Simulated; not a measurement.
# V_B in BP (F-43m), charge −3

Aim: the structure, spin and electronic states of V_B in BP (F-43m) with charge −3. The model is a cell of 54 host atoms with 1 B taken out.

Main program and level: unnamed code; plane-wave PAW DFT, r2SCAN; relaxation and single points of a defect supercell at fixed charge in a uniform background.

## (1) Set-up

The cell holds 53 atoms: 26 B and 27 P. Cell: a = 9.767 Å, b = 9.767 Å, c = 9.767 Å, α = 60.0°, β = 60.0°, γ = 60.0°. It derives from BP (space group F-43m). Nearest the centre at fractional (0.667, 0.333, 0.667): P40 at 1.99 Å, P22 at 1.99 Å, P24 at 1.99 Å, P28 at 1.99 Å, B9 at 3.26 Å, B25 at 3.26 Å, B29 at 3.26 Å, B5 at 3.26 Å. The cell carries charge −3.

Screening for the image-charge correction: ε∞ = 9.31, ε0 = 9.42, computed on the host (DFPT, PBEsol, on the r2SCAN cell), and a cell off the functional's own equilibrium shifts the ionic part.

The relaxed host is scaled by +1.5 % along all axes; the dielectric constants are those of the unstrained host.

The cell's shortest repeat is 9.8 Å.

## (2) Geometry, r2SCAN

Each atom starts 0.05 Å or so off its site in a random direction: a symmetric start keeps its symmetry, and would miss off-centre moves and Jahn–Teller distortions. Forces are taken on a 2×2×2 shifted mesh. The cell holds 3 electrons more than the neutral one, with a uniform background that keeps it neutral on the whole.

File qm3.relax/input.yaml:

```yaml
crystal:
  lattice:
    - [0.0, 6.90662457, 6.90662457]
    - [6.90662457, 0.0, 6.90662457]
    - [6.90662457, 6.90662457, 0.0]
  atoms:
    - { symbol: B, position: [0.0, 0.0, 0.0] }
    - { symbol: P, position: [0.25, 0.25, 0.25] }
    - { symbol: B, position: [0.0, 0.0, 0.33333333] }
    - { symbol: P, position: [0.25, 0.25, 0.58333333] }
    - { symbol: B, position: [0.0, 0.0, 0.66666667] }
    - { symbol: P, position: [0.25, 0.25, 0.91666667] }
    - { symbol: B, position: [0.0, 0.33333333, 0.0] }
    - { symbol: P, position: [0.25, 0.58333333, 0.25] }
    - { symbol: B, position: [0.0, 0.33333333, 0.33333333] }
    - { symbol: P, position: [0.25, 0.58333333, 0.58333333] }
    - { symbol: B, position: [0.0, 0.33333333, 0.66666667] }
    - { symbol: P, position: [0.25, 0.58333333, 0.91666667] }
    - { symbol: B, position: [0.0, 0.66666667, 0.0] }
    - { symbol: P, position: [0.25, 0.91666667, 0.25] }
    - { symbol: B, position: [0.0, 0.66666667, 0.33333333] }
    - { symbol: P, position: [0.25, 0.91666667, 0.58333333] }
    - { symbol: B, position: [0.0, 0.66666667, 0.66666667] }
    - { symbol: P, position: [0.25, 0.91666667, 0.91666667] }
    - { symbol: B, position: [0.33333333, 0.0, 0.0] }
    - { symbol: P, position: [0.58333333, 0.25, 0.25] }
    - { symbol: B, position: [0.33333333, 0.0, 0.33333333] }
    - { symbol: P, position: [0.58333333, 0.25, 0.58333333] }
    - { symbol: B, position: [0.33333333, 0.0, 0.66666667] }
    - { symbol: P, position: [0.58333333, 0.25, 0.91666667] }
    - { symbol: B, position: [0.33333333, 0.33333333, 0.0] }
    - { symbol: P, position: [0.58333333, 0.58333333, 0.25] }
    - { symbol: B, position: [0.33333333, 0.33333333, 0.33333333] }
    - { symbol: P, position: [0.58333333, 0.58333333, 0.58333333] }
    - { symbol: B, position: [0.33333333, 0.33333333, 0.66666667] }
    - { symbol: P, position: [0.58333333, 0.58333333, 0.91666667] }
    - { symbol: B, position: [0.33333333, 0.66666667, 0.0] }
    - { symbol: P, position: [0.58333333, 0.91666667, 0.25] }
    - { symbol: B, position: [0.33333333, 0.66666667, 0.33333333] }
    - { symbol: P, position: [0.58333333, 0.91666667, 0.58333333] }
    - { symbol: B, position: [0.33333333, 0.66666667, 0.66666667] }
    - { symbol: P, position: [0.58333333, 0.91666667, 0.91666667] }
    - { symbol: B, position: [0.66666667, 0.0, 0.0] }
    - { symbol: P, position: [0.91666667, 0.25, 0.25] }
    - { symbol: B, position: [0.66666667, 0.0, 0.33333333] }
    - { symbol: P, position: [0.91666667, 0.25, 0.58333333] }
    - { symbol: B, position: [0.66666667, 0.0, 0.66666667] }
    - { symbol: P, position: [0.91666667, 0.25, 0.91666667] }
    - { symbol: B, position: [0.66666667, 0.33333333, 0.0] }
    - { symbol: P, position: [0.91666667, 0.58333333, 0.25] }
    - { symbol: B, position: [0.66666667, 0.33333333, 0.33333333] }
    - { symbol: P, position: [0.91666667, 0.58333333, 0.58333333] }
    - { symbol: P, position: [0.91666667, 0.58333333, 0.91666667] }
    - { symbol: B, position: [0.66666667, 0.66666667, 0.0] }
    - { symbol: P, position: [0.91666667, 0.91666667, 0.25] }
    - { symbol: B, position: [0.66666667, 0.66666667, 0.33333333] }
    - { symbol: P, position: [0.91666667, 0.91666667, 0.58333333] }
    - { symbol: B, position: [0.66666667, 0.66666667, 0.66666667] }
    - { symbol: P, position: [0.91666667, 0.91666667, 0.91666667] }
  host:
    repeats: [3, 3, 3]
    atoms:
      - { symbol: B, position: [0.0, 0.0, 0.0] }
      - { symbol: P, position: [0.75, 0.75, 0.75] }
total_charge: -3
basis:
  ecutwfc: 500
  xc_grid: 2
hamiltonian:
  xc: r2scan
  pseudopotentials: { kind: paw, paw: { folder: soft_1 } }
kpoints:
  mp_grid: { grid: [2, 2, 2], shift: [0.5, 0.5, 0.5] }
scf:
  occupations: { method: fixed }
  max_iter: 100
output:
  forces: true
  charged_corrections:
    epsilon: 9.31
    static_epsilon: 9.42
    defect_position: [0.666667, 0.333333, 0.666667]
relax:
  f_tol: 0.02
  max_steps: 80
  random_displacement: { amplitude: 0.05, seed: 6613 }
checkpoint:
  write: "../qm3.relax.run"
  compress: false
  write_wavefunctions: true
  write_every: 100000
```

Launch:

```console
> dft run input.yaml --threads 4 --pin off --max-ram 7536MiB --backend cpu --events-out ev --progress --plain --runs-dir out
```

Numbers of over 12 decimals in the logs are rounded to 6 here.

Output:

```text
[... repeated set-up lines and file paths are left out, and long positions are rounded to six places ...]
Engine: dft, aarch64-unknown-linux-gnu
Pseudopotentials: kind: paw
Pseudopotential: B, paw, valence charge 3, recommended cutoff 500 eV (meta_gga), soft_1/B.paw
Pseudopotential: P, paw, valence charge 5, recommended cutoff 500 eV (meta_gga), soft_1/P.paw
Functional definition: r2SCAN
  parameter k0 = 0.174
  parameter k1 = 0.065
  parameter a1 = 4.9479
  exchange = r2scan_x(k0 = k0, k1 = k1, a1 = a1)
  correlation = r2scan_c
Crystal: 53 atoms, lattice volume = 658.912 Å³
Basis set: ecut = 500 eV, 16625 PW (Γ), exchange–correlation on 144×144×144 points (8 copies of the dense FFT grid, shifted against one another)
Bands: 161, of which v1, the nominal top of the filled ones, is band 108 counted from 1 (107 counted from 0)
Symmetry: 1 space group operations
k-points: 4 of 8 (time reversal used)
Non-local potential: B, projectors of the file, l = 0: 2, l = 1: 2, l = 2: 1
Non-local potential: P, projectors of the file, l = 0: 2, l = 1: 2, l = 2: 1
PAW form: soft (Blöchl's): semilocal exchange-correlation on the pseudo side does not see the compensation charge
PAW frozen core: B, regenerated for the run's functional (the file was generated under x = pbe(κ = 0.804, μ = 0.219515), c = pbe(β = 0.066725))
PAW frozen core: P, regenerated for the run's functional (the file was generated under x = pbe(κ = 0.804, μ = 0.219515), c = pbe(β = 0.066725))
PAW one-centre angular grid: B, 302 points (default); XC on 223 of its mesh's 2233 points in the sphere
PAW one-centre angular grid: P, 302 points (default); XC on 160 Gauss nodes
Initial density: superposition of atomic densities (chi_scale 0.1, normalization cell, long waves kept (reshape's long-wave potential 0.02 eV rms))
Initial wavefunctions: pseudopotential atomic-orbital guess
Functional: x = r2scan, c = r2scan; τ floored in thin density (d = 2e-4 eV/Å³)
SCF iter   1: F=—  HF=-24568.597808 eV  |F-HF|=—  |Δ(HF+E_count)|=         —  Δρ=7.77e-2  dr2=4.51e1  dr2_τ=5.04e0  ethr=3.10e-3  ⟨swp⟩=5.8  Hψ=2353  notcnv=0  defer=192
preconditioner: auto → Resta (q_TF=auto, 2.265 Å⁻¹)  ε∞=4.5  [insulator: Δε(μ)=0.987 eV  Ē_g=11.298 eV  n_scr=136 (ndim 8)  ℏωp=21.3 eV  f_vac=0.000  ε∞_Penn≈4.5]
SCF iter   2: F=—  HF=-24560.812910 eV  |F-HF|=—  |Δ(HF+E_count)|=    7.78e0  Δρ=3.87e-2  dr2=9.49e0  dr2_τ=2.09e-1  ethr=3.10e-3  ⟨swp⟩=3.0  Hψ=1154  notcnv=0  defer=196
SCF iter   3: F=—  HF=-24559.996399 eV  |F-HF|=—  |Δ(HF+E_count)|=   8.17e-1  Δρ=8.24e-3  dr2=4.69e-1  dr2_τ=1.59e-2  ethr=3.10e-3  ⟨swp⟩=3.0  Hψ=920  notcnv=0  defer=192
SCF iter   4: F=—  HF=-24560.020196 eV  |F-HF|=—  |Δ(HF+E_count)|=   2.38e-2  Δρ=1.38e-3  dr2=1.30e-2  dr2_τ=7.31e-4  ethr=2.17e-4  ⟨swp⟩=4.0  Hψ=1123  notcnv=0  defer=202
SCF iter   5: F=—  HF=-24560.023127 eV  |F-HF|=—  |Δ(HF+E_count)|=   2.93e-3  Δρ=4.20e-4  dr2=2.08e-3  dr2_τ=7.31e-5  ethr=6.02e-6  ⟨swp⟩=3.8  Hψ=1104  notcnv=0  defer=204
SCF iter   6: F=—  HF=-24560.023014 eV  |F-HF|=—  |Δ(HF+E_count)|=   1.13e-4  Δρ=7.43e-5  dr2=4.70e-5  dr2_τ=2.52e-6  ethr=9.65e-7  ⟨swp⟩=2.8  Hψ=1008  notcnv=0  defer=204
SCF iter   7: F=-24560.023017 eV  HF=-24560.023018 eV  |F-HF|=6.54e-7  |Δ(HF+E_count)|=   3.75e-6  Δρ=1.54e-5  dr2=1.90e-6  dr2_τ=1.08e-7  ethr=4.63e-9  ⟨swp⟩=5.8  Hψ=2166  notcnv=0
SCF 1 converged in 7 iterations: F = -24560.023017 eV  dr2 = 1.90e-6
  greatest PAW one-centre occupation: 0.779 electrons in one spin orbital (limit 2), on the P atom at site 23 (counted from 0), in its partial waves of l = 0
relax step   1: F+E_penalty+E_count = -24560.02301696 eV  Δ(F+E_penalty+E_count) = +0.000e0 eV  max|allowed force component| = 1.751e0 eV/Å  Δτ_max = 0.0000 Å  (7 SCF iters, dr2 threshold 1.00e-5 eV, accepted)
[... the SCF cycles and remarks between the steps are left out from here to the last step ...]
relax step   2: F+E_penalty+E_count = -24561.21152442 eV  Δ(F+E_penalty+E_count) = -1.189e0 eV  max|allowed force component| = 9.671e-1 eV/Å  Δτ_max = 0.0921 Å  (5 SCF iters, dr2 threshold 1.00e-4 eV, accepted)
relax step   3: F+E_penalty+E_count = -24561.57905960 eV  Δ(F+E_penalty+E_count) = -3.675e-1 eV  max|allowed force component| = 6.403e-2 eV/Å  Δτ_max = 0.0801 Å  (5 SCF iters, dr2 threshold 5.85e-5 eV, accepted)
relax step   4: F+E_penalty+E_count = -24561.57643634 eV  Δ(F+E_penalty+E_count) = +2.623e-3 eV  max|allowed force component| = 1.258e-1 eV/Å  Δτ_max = 0.0247 Å  (6 SCF iters, rejected (line search))
SCF iter   1: F=—  HF=-24561.579503 eV  |F-HF|=—  |Δ(HF+E_count)|=         —  Δρ=6.23e-4  dr2=2.13e-3  dr2_τ=1.39e-3  ethr=8.62e-6  ⟨swp⟩=6.0  Hψ=1322  notcnv=0  defer=204
SCF iter   2: F=—  HF=-24561.580489 eV  |F-HF|=—  |Δ(HF+E_count)|=   9.85e-4  Δρ=3.56e-4  dr2=5.71e-4  dr2_τ=9.19e-6  ethr=9.85e-7  ⟨swp⟩=2.0  Hψ=1015  notcnv=0  defer=204
SCF iter   3: F=—  HF=-24561.580514 eV  |F-HF|=—  |Δ(HF+E_count)|=   2.52e-5  Δρ=4.65e-5  dr2=1.13e-5  dr2_τ=5.51e-7  ethr=2.64e-7  ⟨swp⟩=2.0  Hψ=805  notcnv=0  defer=203
SCF iter   4: F=—  HF=-24561.580306 eV  |F-HF|=—  |Δ(HF+E_count)|=   2.08e-4  Δρ=1.28e-5  dr2=1.01e-6  dr2_τ=4.06e-8  ethr=5.23e-9  ⟨swp⟩=3.0  Hψ=892  notcnv=0  defer=200
SCF iter   5: F=-24561.580306 eV  HF=-24561.580306 eV  |F-HF|=2.92e-9  |Δ(HF+E_count)|=   5.46e-7  Δρ=3.25e-6  dr2=8.78e-8  dr2_τ=4.62e-9  ethr=4.63e-11  ⟨swp⟩=6.0  Hψ=2290  notcnv=0
SCF 5 converged in 5 iterations: F = -24561.580306 eV  dr2 = 8.78e-8
relax step   5: F+E_penalty+E_count = -24561.58030639 eV  Δ(F+E_penalty+E_count) = -1.247e-3 eV  max|allowed force component| = 1.474e-2 eV/Å  Δτ_max = 0.0123 Å  (5 SCF iters, accepted)
NSCF: frozen V_eff on 4 k-points
the band table was solved once a step of the walk had ended and its energy, with any forces and stress, was formed, with the checks that follow a solve (3935 applications of the Hamiltonian). They found nothing against the state; [...]
iter 1 solved again at ethr=4.06e-11 eV; its pass at ethr=3.10e-3 eV (dr2=8.77e-8 eV) is discarded
SCF iter   1: F=—  HF=-24561.580306 eV  |F-HF|=—  |Δ(HF+E_count)|=         —  Δρ=3.25e-6  dr2=8.78e-8  dr2_τ=4.62e-9  ethr=4.06e-11  ⟨swp⟩=1.0  Hψ=1800  notcnv=0
SCF iter   2: F=-24561.580306 eV  HF=-24561.580306 eV  |F-HF|=1.49e-8  |Δ(HF+E_count)|=   1.73e-8  Δρ=1.93e-6  dr2=2.35e-8  dr2_τ=4.15e-10  ethr=4.06e-11  ⟨swp⟩=4.8  Hψ=1669  notcnv=0
SCF 6 converged in 2 iterations: F = -24561.580306 eV  dr2 = 2.35e-8
NSCF: frozen V_eff on 4 k-points
the band table was solved once a step of the walk had ended and its energy, with any forces and stress, was formed, with the checks that follow a solve (2497 applications of the Hamiltonian). They found nothing against the state; [...]
SCF converged after 2 iterations
Free energy (F): -24561.580306 eV
Harris-Foulkes:  -24561.580306 eV  (|F-HF|=1.49e-8)
Internal energy: -24561.580306 eV  (E = F + TS)
E sigma→0 (E₀):  -24561.580306 eV
Fermi energy:    9.534083 eV
--- Per-component energies (eV) ---
  E_band       = 410.548818
  E_kinetic    = 3195.373196
  E_local      = -1755.916978  (includes V_loc(G=0)·N_el)
  E_nonlocal   = 1048.162218
  E_hartree    = 488.583569
  E_xc         = -2717.037102
  E_vxc        = -2913.579203  (∫ρ·V_xc dr)
  E_paw        = -17351.957901  (= ΣΔE_a)
  E_vpaw       = -273.328819  (= ΣTr[D̂ρ^β])
  E_aug_tail   = 0.000002  (compensation charges beyond the density's cutoff)
  E_vtau       = 132.671219  (kinetic-family band-sum trace: ∫τ·v_τ [+ j·A + Jᵃ·Aᵃ] dr)
  E_ewald      = -7465.855071
  E_core_change = -2.932238  (= ΣΔE_core)
  E_smearing   = -0.000000  (= −TS)
  E_closure    = -0.000000  (closes the sum)
  E_deformation_potential = -45.991906  (in the stress; not in F)
  Σ components = -24561.580306   (vs F -24561.580306, Δ=0.00e0)
--- Forces (eV/Å), atoms counted from 1 ---
  atom   1  B     -0.00091188     0.00014575    -0.00210040
  atom   2  P      0.00049975    -0.00048188     0.00179189
  [... 2 atoms left out ...]
  atom   5  B      0.00071274    -0.00168602    -0.00946702
  [... 5 atoms left out ...]
  atom  11  B      0.00587826     0.00001115     0.00099319
  [... 10 atoms left out ...]
  atom  22  P     -0.00036325     0.00319998     0.00238099
  [... 1 atom left out ...]
  atom  24  P     -0.00193079     0.00304512     0.00142816
  atom  25  B      0.00046460    -0.00111523    -0.00112695
  [... 2 atoms left out ...]
  atom  28  P      0.00419608     0.00144564    -0.00154920
  [... 8 atoms left out ...]
  atom  37  B     -0.00300411    -0.00527195     0.00506987
  [... 2 atoms left out ...]
  atom  40  P      0.00371105    -0.00017761    -0.00225941
  [... 2 atoms left out ...]
  atom  43  B     -0.00121412    -0.00189922     0.00590352
  [... 8 atoms left out ...]
  atom  52  B     -0.00264022     0.00825890    -0.00188134
  [... 1 atom left out ...]
  max |Σ_I F_I| component: 1.48e-3 eV/Å
--- Charged-cell corrections in eV (Makov–Payne, q = -3.000 e, ε = 9.420) ---
  F (periodic)     = -24561.580306  (uncorrected; the corrections below are reported, never added to it)
  E_corr1          = +2.283199  (monopole, q²α_M/2εL)
  F Makov-Payne    = -24559.297107  (F + E_corr1; no measured alignment; for a localised charge, not one spread in a band: unchecked)
  no potential alignment in this run, which stands beside a crystal: run the host's input off dft write-host-input, and read the two finished runs by dft place-levels (neither reads a slab, a wire or a sheet, whose cell leaves a vacuum)
--- Band table (eV) ---
  k-point 0: bands = ["-7.3447", "-6.3511", "-5.7604", "-5.7602", [... 153 left out ...] "14.6199", "14.6348", "14.8350", "14.8352"]
  k-point 1: bands = ["-7.0363", "-6.6665", "-6.3605", "-6.0450", [... 153 left out ...] "14.5752", "14.6993", "14.7908", "14.8147"]
  [... further k-points left out ...]
--- Relaxed structure (5 steps of the walk, 4 accepted, 0 SCFs on fresh bases) ---
  F+E_penalty+E_count = -24561.58030639 eV   max|allowed force component| = 1.474e-2 eV/Å
  atoms:
    - { symbol: B, position: [-0.000416, 0.000633, -0.000348] }
    - { symbol: P, position: [0.248648, 0.251628, 0.248735] }
    [... 2 atoms left out ...]
    - { symbol: B, position: [0.001701, 0.004199, 0.663947] }
    [... 5 atoms left out ...]
    - { symbol: B, position: [0.001643, 0.330575, 0.663721] }
    [... 10 atoms left out ...]
    - { symbol: P, position: [0.586178, 0.253157, 0.586261] }
    [... 1 atom left out ...]
    - { symbol: P, position: [0.585122, 0.252096, 0.910466] }
    - { symbol: B, position: [0.337214, 0.330826, 0.001766] }
    [... 2 atoms left out ...]
    - { symbol: P, position: [0.585218, 0.577262, 0.585219] }
    [... 8 atoms left out ...]
    - { symbol: B, position: [0.663885, 0.004146, 0.001811] }
    [... 2 atoms left out ...]
    - { symbol: P, position: [0.910423, 0.252095, 0.585184] }
    [... 2 atoms left out ...]
    - { symbol: B, position: [0.663631, 0.330565, 0.001740] }
    [... 8 atoms left out ...]
    - { symbol: B, position: [0.663663, 0.668574, 0.663720] }
    [... 1 atom left out ...]
```

Elapsed: 2.4 min, on 4 threads of Arm Neoverse V1, shared host; peak memory 3 GiB.

Step by step:

| step | energy less that of the first step (eV) | largest force component (eV/Å) |
| --- | --- | --- |
| 1 | 0.0000 | 1.7510 |
| 2 | -1.1885 | 0.9671 |
| 3 | -1.5560 | 0.0640 |
| 4 | -1.5534 | 0.1258 |
| 5 | -1.5573 | 0.0147 |

Relaxation step 4 was tried and not accepted.

The atoms that moved most (Å, from the sites as typed, ahead of the random displacement, the mean shift of all atoms taken out):

| atom | dx | dy | dz | length |
| --- | --- | --- | --- | --- |
| P22 | 0.040 | 0.039 | 0.040 | 0.069 |
| P28 | -0.031 | 0.026 | -0.031 | 0.051 |
| P24 | -0.031 | -0.031 | 0.025 | 0.050 |
| P40 | 0.025 | -0.031 | -0.030 | 0.050 |
| B43 | -0.009 | -0.009 | -0.042 | 0.044 |
| B11 | -0.042 | -0.009 | -0.009 | 0.044 |
| B52 | -0.009 | -0.042 | -0.009 | 0.044 |
| B41 | 0.012 | -0.040 | 0.012 | 0.044 |

The largest force component ends at 0.0147 eV/Å, within the tolerance of 0.02 eV/Å. The energy fell by 1.56 eV, counted from the randomly displaced start.

The atoms nearest to the centre after the run:

| atom | distance (Å) |
| --- | --- |
| P22 | 1.923 |
| P40 | 1.944 |
| P24 | 1.944 |
| P28 | 1.945 |
| B41 | 3.236 |
| B45 | 3.237 |
| B29 | 3.237 |
| B5 | 3.244 |
| B11 | 3.244 |
| B37 | 3.245 |
| B43 | 3.245 |
| B9 | 3.245 |
| B52 | 3.246 |
| B25 | 3.246 |
| B35 | 3.246 |
| B50 | 3.246 |

(Continued in part 2 of 2.)

[Logs are printed without paths, hosts, clocks, repeated set-up lines and the standing remarks that a program may print on its own settings, such as how far it seeks lower states.]

[Hosts, paths, dates, database ids (printed as entryN), source tags and the programs' standing remarks are cut or masked in the printed files.]

[A defect's name tells the site on which it was built; relaxed atoms can leave that site.]

[For some hosts the program warned that the k-mesh of the response run may be too coarse for force constants and the static dielectric constant; such warnings are not shown here.]
